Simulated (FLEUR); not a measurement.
# CrCuO2: parallel and opposed starts

A self-consistent run ends on one state, which hangs on the start. Several orders of CrCuO2 are started in FLEUR and their energies compared.

Method: PBEsol with U = 4.4 eV, J = 0.9 eV on Cr d and U = 6.9 eV, J = 0.9 eV on Cu d; all-electron FLAPW, Dirac cores, scalar-relativistic bands, in FLEUR MaX-R8.1.

Report form: the programs' logs are mostly left out.

## 1. Starting point

It takes space group R-3m (No. 166, trigonal). The conventional cell has a = 2.973 Å, b = 2.973 Å, c = 17.100 Å, α = 90.00°, β = 90.00°, γ = 120.00°. Nearest to Cr lie 6 O at 1.99 Å. Nearest to Cu lie 2 O at 1.85 Å. Nearest to O lie 1 Cu at 1.85 Å and 3 Cr at 1.99 Å. Farther neighbours and most contacts between anions are not listed.

Structure file:

```xyz
4
Lattice="1.4867 0.8583 5.7000 -1.4867 0.8583 5.7000 0.0000 -1.7167 5.7000" Properties=species:S:1:pos:R:3 pbc="T T T"
Cr    0.0000    0.0000    8.5500
Cu    0.0000    0.0000    0.0000
O     0.0000    0.0000    1.8454
O     0.0000    0.0000   15.2546
```

## 2. Run 1 (ferro ++)

The parallel start comes first: it shows whether parallel moments hold. The U counters the self-interaction that shrinks the moments of a localised shell.

inpgen writes inp.xml from crystal.txt; cutoffs, mixing, functional, smearing and local orbitals are then set in the file. The k list default-1 (kpts.xml, not shown) is a Γ-centred 8×8×8 mesh; where the ranks do not divide the number of points, some are split in two of half the weight. The seed on Cu dies away in this run, so the pattern is judged on the other seeded atoms.

The input, inp.xml:

```
<?xml version="1.0" encoding="UTF-8" standalone="no"?>
<fleurInput fleurInputVersion="0.39">
   <comment>
      CrCuO2
   </comment>
   <calculationSetup>
      <cutoffs Kmax="4.4" Gmax="13.2" GmaxXC="13.2" numbands="0"/>
      <scfLoop itmax="130" minDistance="0.0001" maxIterBroyd="15" imix="Anderson" alpha="0.05" precondParam="0.0" spinf="2.0" sdNocoIR="T"/>
      <coreElectrons ctail="T" frcor="F" kcrel="0" coretail_lmax="0"/>
      <xcFunctional name="PBEs" relativisticCorrections="F"/>
      <magnetism jspins="2"/>
      <soc l_soc="F" theta="0.0" phi="0.0" spav="F"/>
      <expertModes spex="0" secvar="F"/>
      <geometryOptimization l_f="F" forcealpha="1.0" forcemix="BFGS" epsdisp="0.00001" epsforce="0.00001"/>
      <ldaU l_linMix="F" mixParam="0.05" spinf="1.0"/>
   </calculationSetup>
   <cell>
      <bzIntegration valenceElectrons="37.0" mode="hist" fermiSmearingEnergy="0.00110248">
         <kPointListSelection listName="default-1"/>
         <xi:include xmlns:xi="http://www.w3.org/2001/XInclude" href="kpts.xml"> </xi:include>
      </bzIntegration>
      <xi:include xmlns:xi="http://www.w3.org/2001/XInclude" href="sym.xml"> </xi:include>
      <bulkLattice scale="1.0">
         <bravaisMatrix>
            <row-1>    2.8094558294428196     1.6220400793972072    10.7714389102200006</row-1>
            <row-2>   -2.8094558294428196     1.6220400793972072    10.7714389102200006</row-2>
            <row-3>    0.0000000000000000    -3.2440801587944144    10.7714389102200006</row-3>
         </bravaisMatrix>
      </bulkLattice>
   </cell>
   <atomSpecies>
      <species name="Chromium (3.000" element="Cr" atomicNumber="24">
         <mtSphere radius="2.44" gridPoints="807" logIncrement="0.015"/>
         <atomicCutoffs lmax="10" lnonsphr="8"/>
         <electronConfig flipSpins="F">
            <coreConfig>(1s1/2) (2s1/2) (2p1/2) (2p3/2)</coreConfig>
            <valenceConfig>(3s1/2) (3p1/2) (3p3/2) (4s1/2) (3d3/2) (3d5/2)</valenceConfig>
            <stateOccupation state="(4s1/2)" spinUp="0.5" spinDown="0.5"/>
            <stateOccupation state="(3d3/2)" spinUp="1.0" spinDown="1.0"/>
            <stateOccupation state="(3d5/2)" spinUp="3.0" spinDown="0.0"/>
         </electronConfig>
         <energyParameters s="4" p="4" d="3" f="4"/>
         <ldaU l="2" U="4.4" J="0.9" l_amf="F"/>
         <lo type="SCLO" l="0" n="3" eDeriv="0"/>
         <lo type="SCLO" l="1" n="3" eDeriv="0"/>
      </species>
      <species name="Copper (Cu1.001" element="Cu" atomicNumber="29">
         <mtSphere radius="2.17" gridPoints="717" logIncrement="0.017"/>
         <atomicCutoffs lmax="8" lnonsphr="6"/>
         <electronConfig flipSpins="F">
            <coreConfig>(1s1/2) (2s1/2) (2p1/2) (2p3/2) (3s1/2) (3p1/2) (3p3/2)</coreConfig>
            <valenceConfig>(4s1/2) (3d3/2) (3d5/2)</valenceConfig>
            <stateOccupation state="(4s1/2)" spinUp="1.0" spinDown="0.0"/>
         </electronConfig>
         <energyParameters s="4" p="4" d="3" f="4"/>
         <ldaU l="2" U="6.9" J="0.9" l_amf="F"/>
      </species>
      <species name="Oxygen (O)" element="O" atomicNumber="8">
         <mtSphere radius="1.23" gridPoints="407" logIncrement="0.026"/>
         <atomicCutoffs lmax="6" lnonsphr="4"/>
         <electronConfig flipSpins="F">
            <coreConfig>(1s1/2)</coreConfig>
            <valenceConfig>(2s1/2) (2p1/2) (2p3/2)</valenceConfig>
            <stateOccupation state="(2p1/2)" spinUp="0.666667" spinDown="0.666667"/>
            <stateOccupation state="(2p3/2)" spinUp="1.333333" spinDown="1.333333"/>
         </electronConfig>
         <energyParameters s="2" p="2" d="3" f="4"/>
      </species>
   </atomSpecies>
   <atomGroups>
      <atomGroup species="Chromium (3.000">
         <relPos label="                   1">1.000/2.000 1.000/2.000 1.000/2.000</relPos>
         <force calculate="T" relaxXYZ="TTT"/>
      </atomGroup>
      <atomGroup species="Copper (Cu1.001">
         <relPos label="                   2">.0000000000 .0000000000 .0000000000</relPos>
         <force calculate="T" relaxXYZ="TTT"/>
      </atomGroup>
      <atomGroup species="Oxygen (O)">
         <relPos label="                   3">.1079200000 .1079200000 .1079200000</relPos>
         <relPos label="                   4">-.1079200000 -.1079200000 -.1079200000</relPos>
         <force calculate="T" relaxXYZ="TTT"/>
      </atomGroup>
   </atomGroups>
   <output dos="F" band="F" slice="F">
      <bandDOS minEnergy="-.5*Htr" maxEnergy="0.5*Htr" sigma="0.015" storeEVData="T"/>
      <plotting iplot="0" polar="F">
         <plot TwoD="T" vec1="  1.0  0.0  0.0" vec2="  0.0  1.0  0.0" vec3="  0.0  0.0  1.0" zero="  0.0  0.0  0.0" file="plot"/>
      </plotting>
      <moessbauerParams electricFieldGradient="F" isomerShift="F" coreHyperfine="F" valenceHyperfine="F"/>
   </output>
</fleurInput>
```

The input, crystal.txt:

```
CrCuO2
&input film=F cartesian=F /
1.48670000000  0.85834664520  5.70000000000
-1.48670000000  0.85834664520  5.70000000000
0.00000000000  -1.71669329040  5.70000000000
1.8897261246
1.0 1.0 1.0

4
24 0.50000000000  0.50000000000  0.50000000000 : 3.000
29 0.00000000000  0.00000000000  0.00000000000 : 1.001
8 0.10792000000  0.10792000000  0.10792000000
8 0.89208000000  0.89208000000  0.89208000000

&kpt div1=8 div2=8 div3=8 gamma=T /
```

Command:

```
$ OMP_NUM_THREADS=1 inpgen -f crystal.txt > inpgen.log  # inp.xml is then edited as shown
$ OMP_NUM_THREADS=1 mpirun -n 4 fleur_MPI > fleur.log
```

The job ended after 48 s (4 MPI ranks of AMD EPYC 9R45, shared host; peak memory 0.35 GiB).

Spin moment in the muffin-tin sphere by atom:

```csv
atom,spin moment in the muffin-tin sphere (μB)
Cr1,2.86
Cu2,0.02
O3,0.00
O4,0.00
```

Numbers from this step:

```
free energy                                                       : -77645.3330 eV
program's band gap on this mesh (in a metal only a level spacing) : 2.340 eV
magnetization                                                     : 3 μB
final state                                                       : ferromagnetic
```

After 25 cycles the largest moment stands at 2.86 μB.

## 3. Run 2 (antiferro q=(0,1/2,1/2) +-+-)

Reversing part of the moments tests the sign of the couplings between them.

This order needs a doubled cell of 8 atoms. The mesh is halved along the doubled vector, so that both cells sample the same points. The k list default-1 (kpts.xml, not shown) is a Γ-centred 8×4×8 mesh. The seed on Cu dies away in this run, so the pattern is judged on the other seeded atoms.

Changes to inp.xml since step 2:

```diff
@@ -17,3 +17,3 @@
    <cell>
-      <bzIntegration valenceElectrons="37.0" mode="hist" fermiSmearingEnergy="0.00110248">
+      <bzIntegration valenceElectrons="74.0" mode="hist" fermiSmearingEnergy="0.00110248">
          <kPointListSelection listName="default-1"/>
@@ -25,4 +25,4 @@
             <row-1>    2.8094558294428196     1.6220400793972072    10.7714389102200006</row-1>
-            <row-2>   -2.8094558294428196     1.6220400793972072    10.7714389102200006</row-2>
-            <row-3>    0.0000000000000000    -3.2440801587944144    10.7714389102200006</row-3>
+            <row-2>   -5.6189116588856391     3.2440801587944144    21.5428778204400011</row-2>
+            <row-3>   -2.8094558294428196    -1.6220400793972072    21.5428778204400011</row-3>
          </bravaisMatrix>
@@ -46,2 +46,17 @@
       </species>
+      <species name="Chromium (-3.000" element="Cr" atomicNumber="24">
+         <mtSphere radius="2.44" gridPoints="807" logIncrement="0.015"/>
+         <atomicCutoffs lmax="10" lnonsphr="8"/>
+         <electronConfig flipSpins="F">
+            <coreConfig>(1s1/2) (2s1/2) (2p1/2) (2p3/2)</coreConfig>
+            <valenceConfig>(3s1/2) (3p1/2) (3p3/2) (4s1/2) (3d3/2) (3d5/2)</valenceConfig>
+            <stateOccupation state="(4s1/2)" spinUp="0.5" spinDown="0.5"/>
+            <stateOccupation state="(3d3/2)" spinUp="1.0" spinDown="1.0"/>
+            <stateOccupation state="(3d5/2)" spinUp="0.0" spinDown="3.0"/>
+         </electronConfig>
+         <energyParameters s="4" p="4" d="3" f="4"/>
+         <ldaU l="2" U="4.4" J="0.9" l_amf="F"/>
+         <lo type="SCLO" l="0" n="3" eDeriv="0"/>
+         <lo type="SCLO" l="1" n="3" eDeriv="0"/>
+      </species>
       <species name="Copper (Cu1.001" element="Cu" atomicNumber="29">
@@ -53,2 +68,13 @@
             <stateOccupation state="(4s1/2)" spinUp="1.0" spinDown="0.0"/>
+         </electronConfig>
+         <energyParameters s="4" p="4" d="3" f="4"/>
+         <ldaU l="2" U="6.9" J="0.9" l_amf="F"/>
+      </species>
+      <species name="Copper (Cu-1.001" element="Cu" atomicNumber="29">
+         <mtSphere radius="2.17" gridPoints="717" logIncrement="0.017"/>
+         <atomicCutoffs lmax="8" lnonsphr="6"/>
+         <electronConfig flipSpins="F">
+            <coreConfig>(1s1/2) (2s1/2) (2p1/2) (2p3/2) (3s1/2) (3p1/2) (3p3/2)</coreConfig>
+            <valenceConfig>(4s1/2) (3d3/2) (3d5/2)</valenceConfig>
+            <stateOccupation state="(4s1/2)" spinUp="0.0" spinDown="1.0"/>
          </electronConfig>
@@ -71,3 +97,7 @@
       <atomGroup species="Chromium (3.000">
-         <relPos label="                   1">1.000/2.000 1.000/2.000 1.000/2.000</relPos>
+         <relPos label="                   1">1.000/2.000 .0000000000 1.000/2.000</relPos>
+         <force calculate="T" relaxXYZ="TTT"/>
+      </atomGroup>
+      <atomGroup species="Chromium (-3.000">
+         <relPos label="                   2">1.000/2.000 1.000/2.000 1.000/2.000</relPos>
          <force calculate="T" relaxXYZ="TTT"/>
@@ -75,3 +105,7 @@
       <atomGroup species="Copper (Cu1.001">
-         <relPos label="                   2">.0000000000 .0000000000 .0000000000</relPos>
+         <relPos label="                   3">.0000000000 .0000000000 .0000000000</relPos>
+         <force calculate="T" relaxXYZ="TTT"/>
+      </atomGroup>
+      <atomGroup species="Copper (Cu-1.001">
+         <relPos label="                   4">.0000000000 1.000/2.000 .0000000000</relPos>
          <force calculate="T" relaxXYZ="TTT"/>
@@ -79,4 +113,9 @@
       <atomGroup species="Oxygen (O)">
-         <relPos label="                   3">.1079200000 .1079200000 .1079200000</relPos>
-         <relPos label="                   4">-.1079200000 -.1079200000 -.1079200000</relPos>
+         <relPos label="                   5">.1079200000 .0000000000 .1079200000</relPos>
+         <relPos label="                   7">-.1079200000 .0000000000 -.1079200000</relPos>
+         <force calculate="T" relaxXYZ="TTT"/>
+      </atomGroup>
+      <atomGroup species="Oxygen (O)">
+         <relPos label="                   6">.1079200000 1.000/2.000 .1079200000</relPos>
+         <relPos label="                   8">-.1079200000 1.000/2.000 -.1079200000</relPos>
          <force calculate="T" relaxXYZ="TTT"/>
```

The input, crystal.txt:

```
CrCuO2
&input film=F cartesian=F /
1.48670000000  0.85834664520  5.70000000000
-2.97340000000  1.71669329040  11.40000000000
-1.48670000000  -0.85834664520  11.40000000000
1.8897261246
1.0 1.0 1.0

8
24 0.50000000000  0.00000000000  0.50000000000 : 3.000
24 0.50000000000  0.50000000000  0.50000000000 : -3.000
29 0.00000000000  0.00000000000  0.00000000000 : 1.001
29 0.00000000000  0.50000000000  0.00000000000 : -1.001
8 0.10792000000  0.00000000000  0.10792000000
8 0.10792000000  0.50000000000  0.10792000000
8 0.89208000000  0.00000000000  0.89208000000
8 0.89208000000  0.50000000000  0.89208000000

&kpt div1=8 div2=4 div3=8 gamma=T /
```

It took 10 min on 4 MPI ranks; peak memory 0.99 GiB.

Spin moment in the muffin-tin sphere by atom:

```csv
atom,spin moment in the muffin-tin sphere (μB)
Cr1,2.81
Cr2,-2.81
Cu3,0.01
Cu4,-0.01
O5,0.00
O6,0.00
O7,0.00
O8,0.00
```

Numbers from this step:

* free energy: -155290.6808 eV
* program's band gap on this mesh (in a metal only a level spacing): 2.560 eV
* magnetization: 0 μB
* final state: antiferromagnetic

It lies 3.69 meV a seeded atom under the first start, and its largest moment is 2.81 μB against 2.86 μB.

## 4. Run 3 (antiferro q=(0,0,1/2) +-+-)

Another pattern of signs weighs the neighbour shells otherwise.

The cell is doubled to 8 atoms to hold this order. The mesh is halved along the doubled vector, so that both cells sample the same points. The k list default-1 (kpts.xml, not shown) is a Γ-centred 8×8×4 mesh. The seed on Cu dies away in this run, so the pattern is judged on the other seeded atoms.

Changes to inp.xml since step 3:

```diff
@@ -25,4 +25,4 @@
             <row-1>    2.8094558294428196     1.6220400793972072    10.7714389102200006</row-1>
-            <row-2>   -5.6189116588856391     3.2440801587944144    21.5428778204400011</row-2>
-            <row-3>   -2.8094558294428196    -1.6220400793972072    21.5428778204400011</row-3>
+            <row-2>   -2.8094558294428196     1.6220400793972072    10.7714389102200006</row-2>
+            <row-3>    0.0000000000000000    -6.4881603175888287    21.5428778204400011</row-3>
          </bravaisMatrix>
@@ -97,3 +97,3 @@
       <atomGroup species="Chromium (3.000">
-         <relPos label="                   1">1.000/2.000 .0000000000 1.000/2.000</relPos>
+         <relPos label="                   1">1.000/2.000 1.000/2.000 1.000/4.000</relPos>
          <force calculate="T" relaxXYZ="TTT"/>
@@ -101,3 +101,3 @@
       <atomGroup species="Chromium (-3.000">
-         <relPos label="                   2">1.000/2.000 1.000/2.000 1.000/2.000</relPos>
+         <relPos label="                   2">1.000/2.000 1.000/2.000 -1.000/4.000</relPos>
          <force calculate="T" relaxXYZ="TTT"/>
@@ -109,3 +109,3 @@
       <atomGroup species="Copper (Cu-1.001">
-         <relPos label="                   4">.0000000000 1.000/2.000 .0000000000</relPos>
+         <relPos label="                   4">.0000000000 .0000000000 1.000/2.000</relPos>
          <force calculate="T" relaxXYZ="TTT"/>
@@ -113,4 +113,3 @@
       <atomGroup species="Oxygen (O)">
-         <relPos label="                   5">.1079200000 .0000000000 .1079200000</relPos>
-         <relPos label="                   7">-.1079200000 .0000000000 -.1079200000</relPos>
+         <relPos label="                   5">.1079200000 .1079200000 .0539600000</relPos>
          <force calculate="T" relaxXYZ="TTT"/>
@@ -118,4 +117,11 @@
       <atomGroup species="Oxygen (O)">
-         <relPos label="                   6">.1079200000 1.000/2.000 .1079200000</relPos>
-         <relPos label="                   8">-.1079200000 1.000/2.000 -.1079200000</relPos>
+         <relPos label="                   6">.1079200000 .1079200000 -.4460400000</relPos>
+         <force calculate="T" relaxXYZ="TTT"/>
+      </atomGroup>
+      <atomGroup species="Oxygen (O)">
+         <relPos label="                   7">-.1079200000 -.1079200000 .4460400000</relPos>
+         <force calculate="T" relaxXYZ="TTT"/>
+      </atomGroup>
+      <atomGroup species="Oxygen (O)">
+         <relPos label="                   8">-.1079200000 -.1079200000 -.0539600000</relPos>
          <force calculate="T" relaxXYZ="TTT"/>
```

The input, crystal.txt:

```
CrCuO2
&input film=F cartesian=F /
1.48670000000  0.85834664520  5.70000000000
-1.48670000000  0.85834664520  5.70000000000
0.00000000000  -3.43338658080  11.40000000000
1.8897261246
1.0 1.0 1.0

8
24 0.50000000000  0.50000000000  0.25000000000 : 3.000
24 0.50000000000  0.50000000000  0.75000000000 : -3.000
29 0.00000000000  0.00000000000  0.00000000000 : 1.001
29 0.00000000000  0.00000000000  0.50000000000 : -1.001
8 0.10792000000  0.10792000000  0.05396000000
8 0.10792000000  0.10792000000  0.55396000000
8 0.89208000000  0.89208000000  0.44604000000
8 0.89208000000  0.89208000000  0.94604000000

&kpt div1=8 div2=8 div3=4 gamma=T /
```

It took 8 min on 4 MPI ranks; peak memory 1.1 GiB; 32 min of CPU time.

Spin moment in the muffin-tin sphere by atom:

```csv
atom,spin moment in the muffin-tin sphere (μB)
Cr1,2.81
Cr2,-2.81
Cu3,0.00
Cu4,0.00
O5,0.00
O6,0.00
O7,0.00
O8,0.00
```

Read from the output:

- free energy: -155290.6801 eV
- program's band gap on this mesh (in a metal only a level spacing): 2.516 eV
- magnetization: 0 μB
- final state: antiferromagnetic

It lies 3.53 meV a seeded atom under the first start, and its largest moment is 2.81 μB against 2.86 μB.

## 5. Ranking

Free energies are divided by the number of seeded atoms, so that cells of unlike size compare. The count holds Cu, whose seed died away. Wavevectors q in the names are fractions of the primitive cell's reciprocal vectors.

Orders:

```csv
start,final state,typed order kept,energy over the lowest (meV a seeded atom),largest sphere moment (μB),net moment (μB a primitive cell),mesh matched,CPU time (s)
ferro ++,ferromagnetic,yes,3.693,2.861,3,yes,192
"antiferro q=(0,1/2,1/2) +-+-",antiferromagnetic,yes,0,2.814,0,yes,2406
"antiferro q=(0,0,1/2) +-+-",antiferromagnetic,yes,0.1643,2.815,0,yes,1912
```

## 6. What came out

```json
{"lowest state found": "antiferromagnetic (typed antiferro q=(0,1/2,1/2) +-+-)", "largest site spin moment": "2.81 μB", "next finished state": "antiferromagnetic, 0.164 meV a seeded atom higher"}
```

**Reading.** The lowest state found is antiferromagnetic, reached from the start antiferro q=(0,1/2,1/2) +-+-, with moments up to 2.81 μB. The two lowest states lie so close that the mesh, the functional or spin–orbit coupling could swap them. Only 3 starts were tried; other patterns of signs, canted and longer-period orders were not.

[Logs and program files are shortened in this print: banners, set-up blocks, solver, clock and traceback lines can be left out without a mark of their own.]

[Logs are printed without paths, hosts, clocks, repeated set-up lines and the standing remarks that a program may print on its own settings, such as how far it seeks lower states.]

[Hosts, paths, dates, database ids (printed as entryN), source tags and the programs' standing remarks are cut or masked in the printed files.]

[Where a cell is said to come from a database of computed structures, the database is the Materials Project.]
